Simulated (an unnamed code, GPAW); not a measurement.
# Accuracy in the optics of CSeO (model structure)

Settings are changed, step by step, from a base run on CSeO (model structure). The structure is a model built here, which may or may not match a known phase. It was built so: All S replaced by Se in the R3m structure of CSO. The cell is first relaxed with the unnamed code.

Calculated with GPAW 26.7.0; DFT, LDA, plane-wave PAW (GPAW data sets), scalar-relativistic, RPA, optical limit.

**1. The structure**

It takes space group R3m (No. 160, trigonal). Conventional cell: a = 6.948 Å, b = 6.948 Å, c = 6.402 Å, α = 90.00°, β = 90.00°, γ = 120.00°. Nearest to Se lie 1 C at 1.64 Å. Nearest to O lie 1 C at 1.24 Å. Nearest to C lie 1 O at 1.24 Å and 1 Se at 1.64 Å. All S replaced by Se in the R3m structure of CSO. Farther neighbours and most contacts between anions are not listed.

**2. Relaxation**

The structure was built or cut out here, so it is relaxed before any spectrum is computed.

This step: DFT, LDA, plane-wave PAW, default files, scalar-relativistic, relaxation (unnamed code).

File input.yaml:

```yaml
crystal:
  lattice:
    - [3.4740248617, 2.005729189, 2.1341168]
    - [-3.4740248617, 2.005729189, 2.1341168]
    - [0.0, -4.0114583781, 2.1341168]
  atoms:
    - { symbol: Se, position: [0.541004, 0.541004, 0.541004] }
    - { symbol: O, position: [0.991493, 0.991493, 0.991493] }
    - { symbol: C, position: [0.797703, 0.797703, 0.797703] }
kpoints:
  mp_grid: { grid: [5, 5, 5] }
scf:
  occupations: { method: fermi_dirac, width: 0.05 }
hamiltonian:
  xc: lda
output:
  forces: true
  stress: true
relax:
  f_tol: 0.02
  max_steps: 50
  cell: {}
```

Command:

```sh
> dft run input.yaml --threads 1 --pin off --max-ram 4096MiB --backend cpu --events-out ev --progress --plain --runs-dir out
```

Numbers of over 12 decimals in the logs are rounded to 6 here.

Output:

```text
Engine: dft, aarch64-unknown-linux-gnu
Pseudopotentials: kind: paw
Pseudopotential: Se, paw, valence charge 16, recommended cutoff 420 eV (normal), Se.paw
Pseudopotential: O, paw, valence charge 6, recommended cutoff 420 eV (normal), O.paw
Pseudopotential: C, paw, valence charge 4, recommended cutoff 420 eV (normal), C.paw
Functional definition: SPW92
  exchange = slater_x
  correlation = pw_c
[...]
F+E_penalty+E_count = -6179.46139190 eV   max|allowed force component| = 4.185e-4 eV/Å   (the final SCF, on the basis selected at the relaxed cell)
  cell:  # Å, volume = 60.1807 Å³
    - [3.007016, 1.736102, 1.921298]
    - [-3.007016, 1.736102, 1.921298]
    - [0, -3.472203, 1.921298]
  atoms:
    - { symbol: Se, position: [0.513142, 0.513142, 0.513142] }
    - { symbol: O, position: [1.009143, 1.009143, 1.009143] }
    - { symbol: C, position: [0.807914, 0.807914, 0.807914] }
[key lines of the parts left out:]
SCF converged after 6 iterations
Free energy (F): -6179.461392 eV
Fermi energy:    3.876978 eV
P = ⅓ Tr σ = -0.0174 GPa (-0.174 kbar)
```

It took 38 s on 1 thread of Arm Neoverse V1, shared host; peak memory 0.34 GiB.

Relaxation path:

| step | energy less that of the first step (eV) | largest force component (eV/Å) | pressure (GPa) | volume (Å³) |
| --- | --- | --- | --- | --- |
| 1 | 0.0000 | 7.6734 | -3.27 | 89.22 |
| 2 | -0.3232 | 2.9949 | -0.88 | 82.37 |
| 3 | -0.4209 | 1.1235 | 0.89 | 72.94 |
| 4 | -0.4504 | 0.5698 | 0.13 | 68.38 |
| 5 | -0.4670 | 0.2459 | -0.49 | 64.95 |
| 6 | -0.4758 | 0.1546 | -0.14 | 62.30 |
| 7 | -0.4753 | 0.0148 | 0.03 | 62.74 |
| 8 | -0.4748 | 0.0298 | -0.04 | 62.96 |
| 9 | -0.4748 | 0.0010 | 0.00 | 62.95 |
| 10* | -0.4597 | 0.0110 | -0.36 | 62.95 |
| 11 | -0.4648 | 0.0027 | -0.19 | 61.80 |
| 12 | -0.4670 | 0.0016 | -0.06 | 61.13 |
| 13 | -0.4681 | 0.0011 | 0.00 | 60.76 |
| 14* | -0.4631 | 0.0006 | -0.10 | 60.76 |
| 15 | -0.4649 | 0.0008 | 0.00 | 60.18 |
| 16* | -0.4634 | 0.0004 | -0.02 | 60.18 |

Relaxation steps marked * repeat the geometry before them on a plane-wave basis chosen anew for their cell, so energy and pressure can jump there.

The run keeps the 6 symmetry operations that it works with, so distortions that break them were not tested.

| cell as run | before | after | change |
| --- | --- | --- | --- |
| a (Å) | 4.544 | 3.968 | -12.7 % |
| b (Å) | 4.544 | 3.968 | -12.7 % |
| c (Å) | 4.544 | 3.968 | -12.7 % |
| α (°) | 99.74 | 98.53 | -1.2 % |
| β (°) | 99.74 | 98.53 | -1.2 % |
| γ (°) | 99.74 | 98.53 | -1.2 % |
| volume (Å³/atom) | 29.74 | 20.06 | -32.5 % |

The atoms that moved most (Å, as changes of fractional coordinates times the final cell):

| atom | dx | dy | dz | length |
| --- | --- | --- | --- | --- |
| Se1 | 0.000 | 0.000 | -0.161 | 0.161 |
| O2 | 0.000 | 0.000 | 0.102 | 0.102 |
| C3 | 0.000 | 0.000 | 0.059 | 0.059 |

Final coordinates:

```
Se O C
1.0
     3.00702    1.73610    1.92130
    -3.00702    1.73610    1.92130
     0.00000   -3.47220    1.92130
Se O C
1 1 1
Cartesian
  0.0000 0.0000 2.9577
  0.0000 0.0000 5.8166
  0.0000 0.0000 4.6567
```

The relaxation ends with a largest force component of 4.2e-4 eV/Å and a pressure of -0.02 GPa.

**3. Ground state**

First the ground state: is it a metal or has it a gap?

This step: DFT, LDA, plane-wave PAW (GPAW data sets), scalar-relativistic, ground state (GPAW 26.7.0).

File gs.py:

```python
from ase import Atoms
from ase.dft.bandgap import bandgap
from gpaw import GPAW, PW, FermiDirac

atoms = Atoms(['Se', 'O', 'C'],
              cell=[[3.007016417764, 1.736101738237, 1.921297797415],
                    [-3.007016417764, 1.736101738237, 1.921297797415],
                    [0.000000000000, -3.472203476524, 1.921297797370]],
              scaled_positions=[[0.513142435000, 0.513142435000, 0.513142435000],
                                [0.009143298400, 0.009143298400, 0.009143298400],
                                [0.807914266600, 0.807914266600, 0.807914266600]],
              pbc=[True, True, True])
atoms.calc = GPAW(mode=PW(400), xc='LDA', kpts={'size': (6, 6, 6), 'gamma': True},
                  occupations=FermiDirac(0.05), maxiter=150, txt='gs.txt')
print('energy (eV)', atoms.get_potential_energy())
print('Fermi level (eV)', atoms.calc.get_fermi_level())
print('valence electrons', atoms.calc.get_number_of_electrons())
print('gap (eV)', bandgap(atoms.calc, output=None)[0])
print('direct gap (eV)', bandgap(atoms.calc, direct=True, output=None)[0])
atoms.calc.write('gs.gpw')
```

Command:

```sh
> OMP_NUM_THREADS=1 python gs.py
```

Output:

```text
__  _  _
 | _ |_)|_||  |
 |__||  | ||/\| - 26.7.0

Versions:
  Python: 3.12.14
  ASE:    3.29.0
  Numpy:  2.5.5
  Scipy:  1.18.1
  Libxc:  7.0.0

Input parameters:
  mode=PW(ecut=400.0),
  kpts=MonkhorstPack(size=(6, 6, 6), gamma=True),
  maxiter=150,
  occupations=Occupations(name='fermi-dirac', width=0.05, fixmagmom=False),
  xc=XC(name='LDA')

Diagonalizing LCAO Hamiltonian
Converting LCAO to pw mode

       C

[...]
|         10 |         5.247 |     0.000 |
|         11 |         8.619 |     0.000 |

Gap: 3.542 eV
Transition (v -> c):
  (s=0, k=19, n=7, [0.50, 0.00, 0.00]) -> (s=0, k=0, n=8, [0.00, 0.00, 0.00])
Direct/indirect transitions are different
Direct gap: 3.818 eV
Transition at: (s=0, k=0, n=7, [0.00, 0.00, 0.00])

--- standard output ---
energy (eV) -18.671237
Fermi level (eV) 2.206967
valence electrons 16.0
gap (eV) 3.541887
direct gap (eV) 3.817862
[key lines of the parts left out:]
Converged in 10 steps
Free energy:     -18.671237
dipole moment: (0.000000, 0.000000, -13.158553)  # |e|*Ang
```

This step gave:

| Item | Value |
| --- | --- |
| energy | -18.67 eV |
| Fermi energy | 2.207 eV |
| gap on the k-mesh | 3.542 eV |
| direct gap on the mesh | 3.818 eV |
| electrons | 16 |

There is a gap, 3.54 eV on this mesh (points off the mesh can give less), so no carriers' term is needed.

**4. Bands for the response**

At the fixed density, many empty bands are solved on the mesh of the response, since the spectrum sums over them.

This step: DFT, LDA, plane-wave PAW (GPAW data sets), scalar-relativistic, bands at fixed density (GPAW 26.7.0).

File nscf.py:

```python
from ase.dft.bandgap import bandgap
from gpaw import GPAW, FermiDirac

calc = GPAW('gs.gpw').fixed_density(kpts={'size': (9, 9, 9), 'gamma': True}, nbands=44, convergence={'bands': 38},
                                    occupations=FermiDirac(0.001), txt='nscf.txt')
print('gap (eV)', bandgap(calc, output=None)[0])
print('direct gap (eV)', bandgap(calc, direct=True, output=None)[0])
print('top band over the Fermi level (eV)', min(calc.get_eigenvalues(kpt=k)[37] for k in range(len(calc.get_ibz_k_points()))) - calc.get_fermi_level())
calc.write('full.gpw', mode='all')
```

Command:

```sh
> OMP_NUM_THREADS=1 python nscf.py
```

Output:

```text
Diagonalizing LCAO Hamiltonian
Converting LCAO to pw mode
convergence criteria:
- Maximum integral of absolute [eigenst]ate change: 4e-08 eV^2 / valence electron
maximum number of iterations: 150

SCF iterations
|iter     |      energy | eigst |  dens |
|iter:   1||             | +3.52 |       |
|iter:   2||             | +2.21 |       |
|iter:   3||             | +1.20 |       |
[...]
|iter:  11||             | -6.06 |       |
|iter:  12||             | -6.82 |       |
|iter:  13||             | -7.44c|       |
SCF steps: 13
  __  _  _
 | _ |_)|_||  |
 |__||  | ||/\| - 26.7.0

Versions:
  Python: 3.12.14
  ASE:    3.29.0
  Numpy:  2.5.5
  Scipy:  1.18.1
  Libxc:  7.0.0

Input parameters:
  mode=PW(ecut=400.0),
  convergence={'bands': 38},
  gpts=array([20, 20, 20]),
  kpts=MonkhorstPack(size=(9, 9, 9), gamma=True),
  maxiter=150,
  nbands=44,
  occupations=Occupations(name='fermi-dirac', width=0.001, fixmagmom=False),
  parallel={},
  xc=XC(name='LDA')

--- standard output ---
gap (eV) 3.546968
direct gap (eV) 3.813625
top band over the Fermi level (eV) 29.780874
```

Numbers from this step:

| Property | Result |
| --- | --- |
| gap on the k-mesh | 3.547 eV |
| direct gap on the mesh | 3.814 eV |

**5. Dielectric function, RPA**

Transitions between filled and empty bands, summed over the zone, give the optical response, so mesh, band count and broadening shape it.

The induced potential is part of this response.

This step: DFT, LDA, plane-wave PAW (GPAW data sets), scalar-relativistic, RPA, optical limit (GPAW 26.7.0).

File df.py:

```python
from gpaw.response.df import DielectricFunction

df = DielectricFunction('full.gpw', frequencies={'type': 'nonlinear', 'domega0': 0.03, 'omega2': 8},
                        ecut=50,
                        eta=0.1,
                        nbands=38,
                        txt='df.txt')
for direction in ['x', 'z']:
    df.get_dielectric_function(xc='RPA', direction=direction, filename=f'df_{direction}.csv')
```

Command:

```sh
> OMP_NUM_THREADS=1 python df.py
```

Output:

```text
Using integrator: PointIntegrator
NonLinearFrequencyDescriptor(from 0.000 to 57.539 eV, 483 points)
Nonperiodic BCs:  [False False False]
Using integrator: PointIntegrator
NonLinearFrequencyDescriptor(from 0.000 to 57.539 eV, 483 points)
Nonperiodic BCs:  [False False False]

Calculating chi0 body with:
    Ground state adapter containing:
    Number of spins: 1
    Number of kpoints: 729
    Number of irreducible kpoints: 85
    Number of completely occupied states: 8
    Number of partially occupied states: 8

    Linear response parametrization:
    q_c: [0.0, 0.0, 0.0]
[...]
Calculating chi0 optical extensions with:
    Ground state adapter containing:
    Number of spins: 1
    Number of kpoints: 729
    Number of irreducible kpoints: 85
    Number of completely occupied states: 8
    Number of partially occupied states: 8

    Linear response parametrization:
    Number of frequency points: 483
    Planewave cutoff: 50.0
    Number of bands: 38
    Number of planewaves: 51
    Broadening (eta): 0.1
Integrating chi0 head and wings.

Symmetries of q_c:
    Direct symmetries (Uq -> q): 6
    Indirect symmetries (TUq -> q): 6
In total 12 allowed symmetries.

85 groups of equivalent kpoints. 88.340192% reduction.

Integral kind: spectral function wings
```

Numbers from this step:

- electronic dielectric constant ε∞, mean over x, y and z (by symmetry where fewer were run): 3.099
- main peak of Im epsilon, first axis: 12.69 eV

The Im ε has structure finer than the step of the table below, so its rows give means over 0.5 eV, whole bins alone (the curve runs from 0 to 29.7 eV). Peaks (eV: height): E ∥ x 4.11: 1.91, 6.28: 1.10, 8.77: 2.27, 9.48: 2.61, 11.10: 2.50, 12.67: 2.74, 13.51: 2.12; E ∥ z 7.32: 15.2, 10.59: 6.16, 12.50: 6.06.

Values under the direct gap are tails of Lorentzian lines. Im ε against photon energy; means over each step:

| photon energy (eV) | E ∥ x | E ∥ z |
| --- | --- | --- |
| 0.5 | 0.00312 | 0.00700 |
| 1.0 | 0.00664 | 0.0148 |
| 1.5 | 0.0111 | 0.0243 |
| 2.0 | 0.0177 | 0.0376 |
| 2.5 | 0.0292 | 0.0590 |
| 3.0 | 0.0563 | 0.103 |
| 3.5 | 0.207 | 0.291 |
| 4.0 | 1.48 | 1.83 |
| 4.5 | 1.72 | 3.15 |
| 5.0 | 1.19 | 3.38 |
| 5.5 | 0.747 | 3.64 |
| 6.0 | 0.862 | 2.75 |
| 6.5 | 0.945 | 2.71 |
| 7.0 | 0.794 | 8.82 |
| 7.5 | 0.565 | 8.25 |
| 8.0 | 0.726 | 1.27 |
| 8.5 | 1.60 | 1.10 |
| 9.0 | 1.98 | 1.06 |
| 9.5 | 2.25 | 1.30 |
| 10.0 | 1.70 | 1.89 |
| 10.5 | 1.91 | 5.15 |
| 11.0 | 2.37 | 4.38 |
| 11.5 | 2.07 | 3.71 |
| 12.0 | 1.60 | 3.77 |
| 12.5 | 1.76 | 5.23 |
| 13.0 | 1.91 | 2.64 |
| 13.5 | 2.05 | 2.02 |
| 14.0 | 1.65 | 1.15 |
| 14.5 | 1.46 | 1.41 |
| 15.0 | 1.24 | 1.34 |
| 15.5 | 1.24 | 0.700 |
| 16.0 | 1.03 | 0.682 |
| 16.5 | 0.872 | 0.743 |
| 17.0 | 0.718 | 0.526 |
| 17.5 | 0.695 | 0.414 |
| 18.0 | 0.624 | 0.368 |
| 18.5 | 0.686 | 0.371 |
| 19.0 | 0.660 | 0.364 |
| 19.5 | 0.624 | 0.492 |
| 20.0 | 0.522 | 0.540 |
| 20.5 | 0.431 | 0.444 |
| 21.0 | 0.435 | 0.332 |
| 21.5 | 0.386 | 0.292 |
| 22.0 | 0.375 | 0.265 |
| 22.5 | 0.403 | 0.240 |
| 23.0 | 0.465 | 0.256 |
| 23.5 | 0.515 | 0.230 |
| 24.0 | 0.501 | 0.193 |
| 24.5 | 0.436 | 0.169 |
| 25.0 | 0.389 | 0.178 |
| 25.5 | 0.364 | 0.197 |
| 26.0 | 0.344 | 0.184 |
| 26.5 | 0.336 | 0.182 |
| 27.0 | 0.345 | 0.159 |
| 27.5 | 0.364 | 0.148 |
| 28.0 | 0.395 | 0.152 |
| 28.5 | 0.399 | 0.145 |
| 29.0 | 0.401 | 0.133 |

**6. Long-range kernel, α = 0.35 with scissors of 0.5 eV**

A model kernel that shifts strength to the edge, as excitons do.

This step: DFT, LDA, plane-wave PAW (GPAW data sets), scalar-relativistic, linear-response TDDFT with the long-range kernel, α = 0.35, optical limit (GPAW 26.7.0).

File df.py:

```python
from gpaw.response.df import DielectricFunction

df = DielectricFunction('full.gpw', frequencies={'type': 'nonlinear', 'domega0': 0.03, 'omega2': 8},
                        ecut=50,
                        eta=0.1,
                        nbands=38,
                        eshift=0.5,
                        txt='df.txt')
for direction in ['x']:
    df.get_dielectric_function(xc='LR0.35', direction=direction, filename=f'df_{direction}.csv')
```

Command:

```sh
> OMP_NUM_THREADS=1 python df.py
```

Output:

```text
Using integrator: PointIntegrator
NonLinearFrequencyDescriptor(from 0.000 to 57.539 eV, 483 points)
Nonperiodic BCs:  [False False False]
Using integrator: PointIntegrator
NonLinearFrequencyDescriptor(from 0.000 to 57.539 eV, 483 points)
Nonperiodic BCs:  [False False False]

Calculating chi0 body with:
    Ground state adapter containing:
    Number of spins: 1
    Number of kpoints: 729
    Number of irreducible kpoints: 85
    Number of completely occupied states: 8
    Number of partially occupied states: 8

    Linear response parametrization:
    q_c: [0.0, 0.0, 0.0]
[...]
Calculating chi0 optical extensions with:
    Ground state adapter containing:
    Number of spins: 1
    Number of kpoints: 729
    Number of irreducible kpoints: 85
    Number of completely occupied states: 8
    Number of partially occupied states: 8

    Linear response parametrization:
    Number of frequency points: 483
    Planewave cutoff: 50.0
    Number of bands: 38
    Number of planewaves: 51
    Broadening (eta): 0.1
Integrating chi0 head and wings.

Symmetries of q_c:
    Direct symmetries (Uq -> q): 6
    Indirect symmetries (TUq -> q): 6
In total 12 allowed symmetries.

85 groups of equivalent kpoints. 88.340192% reduction.

Integral kind: spectral function wings
```

This step gave:

| Quantity | Value |
| --- | --- |
| electronic dielectric constant ε∞ along x | 2.578 |
| main peak of Im epsilon, first axis | 13.18 eV |
| centre of weight of the strongest loss peak in the window | 18.47 eV |

The Im ε has structure finer than the step of the table below, so its rows give means over 1 eV, whole bins alone (the curve runs from 0 to 29.7 eV). Peaks (eV: height): base run 4.1: 1.91, 6.3: 1.10, 8.8: 2.27, 9.5: 2.61, 11.1: 2.50, 12.7: 2.74, 13.5: 2.12; long-range kernel, α = 0.35 with scissors of 0.5 eV 4.6: 2.19, 6.8: 1.19, 9.2: 2.55, 10.0: 2.82, 11.6: 2.60, 13.2: 2.94.

The runs together. Im ε against photon energy; means over each step:

| photon energy (eV) | base run | long-range kernel, α = 0.35 with scissors of 0.5 eV |
| --- | --- | --- |
| 1 | 0.00675 | 0.00557 |
| 2 | 0.0183 | 0.0139 |
| 3 | 0.0653 | 0.0355 |
| 4 | 1.25 | 0.476 |
| 5 | 1.21 | 1.83 |
| 6 | 0.866 | 0.884 |
| 7 | 0.779 | 0.979 |
| 8 | 0.773 | 0.657 |
| 9 | 2.11 | 1.76 |
| 10 | 1.80 | 2.16 |
| 11 | 2.23 | 2.12 |
| 12 | 1.65 | 2.10 |
| 13 | 2.02 | 1.78 |
| 14 | 1.71 | 1.89 |
| 15 | 1.30 | 1.39 |
| 16 | 1.04 | 1.17 |
| 17 | 0.752 | 0.824 |
| 18 | 0.646 | 0.665 |
| 19 | 0.654 | 0.661 |
| 20 | 0.529 | 0.599 |
| 21 | 0.421 | 0.438 |
| 22 | 0.379 | 0.390 |
| 23 | 0.461 | 0.409 |
| 24 | 0.499 | 0.503 |
| 25 | 0.389 | 0.435 |
| 26 | 0.346 | 0.363 |
| 27 | 0.346 | 0.337 |
| 28 | 0.391 | 0.366 |
| 29 | 0.400 | 0.398 |

ε∞ along x goes from 2.59 to 2.58 and the main peak goes from 12.7 to 13.2 eV. Kernel and scissors change together here, so their effects are mixed.

**7. ALDA kernel**

The adiabatic LDA kernel adds short-range exchange and correlation to the response; in crystals it binds no excitons.

This step: DFT, LDA, plane-wave PAW (GPAW data sets), scalar-relativistic, linear-response TDDFT with the ALDA kernel, optical limit (GPAW 26.7.0).

File df.py:

```python
from gpaw.response.df import DielectricFunction

df = DielectricFunction('full.gpw', frequencies={'type': 'nonlinear', 'domega0': 0.03, 'omega2': 8},
                        ecut=50,
                        eta=0.1,
                        nbands=38,
                        txt='df.txt')
for direction in ['x']:
    df.get_dielectric_function(xc='ALDA', direction=direction, filename=f'df_{direction}.csv')
```

Command:

```sh
> OMP_NUM_THREADS=1 python df.py
```

Output:

```text
Using integrator: PointIntegrator
NonLinearFrequencyDescriptor(from 0.000 to 57.539 eV, 483 points)
Nonperiodic BCs:  [False False False]
Using integrator: PointIntegrator
NonLinearFrequencyDescriptor(from 0.000 to 57.539 eV, 483 points)
Nonperiodic BCs:  [False False False]

Calculating chi0 body with:
    Ground state adapter containing:
    Number of spins: 1
    Number of kpoints: 729
    Number of irreducible kpoints: 85
    Number of completely occupied states: 8
    Number of partially occupied states: 8

    Linear response parametrization:
    q_c: [0.0, 0.0, 0.0]
[...]
Calculating chi0 optical extensions with:
    Ground state adapter containing:
    Number of spins: 1
    Number of kpoints: 729
    Number of irreducible kpoints: 85
    Number of completely occupied states: 8
    Number of partially occupied states: 8

    Linear response parametrization:
    Number of frequency points: 483
    Planewave cutoff: 50.0
    Number of bands: 38
    Number of planewaves: 51
    Broadening (eta): 0.1
Integrating chi0 head and wings.

Symmetries of q_c:
    Direct symmetries (Uq -> q): 6
    Indirect symmetries (TUq -> q): 6
In total 12 allowed symmetries.

85 groups of equivalent kpoints. 88.340192% reduction.

Integral kind: spectral function wings
```

This step gave:

- electronic dielectric constant ε∞ along x: 2.732
- main peak of Im epsilon, first axis: 9.412 eV

(Part 1 of 2 ends here.)

[Machine, clock and banner lines and Python warnings are left out of the logs.]

[Logs are printed without paths, hosts, clocks, repeated set-up lines and the standing remarks that a program may print on its own settings, such as how far it seeks lower states.]

[Hosts, paths, dates, database ids (printed as entryN), source tags and the programs' standing remarks are cut or masked in the printed files.]
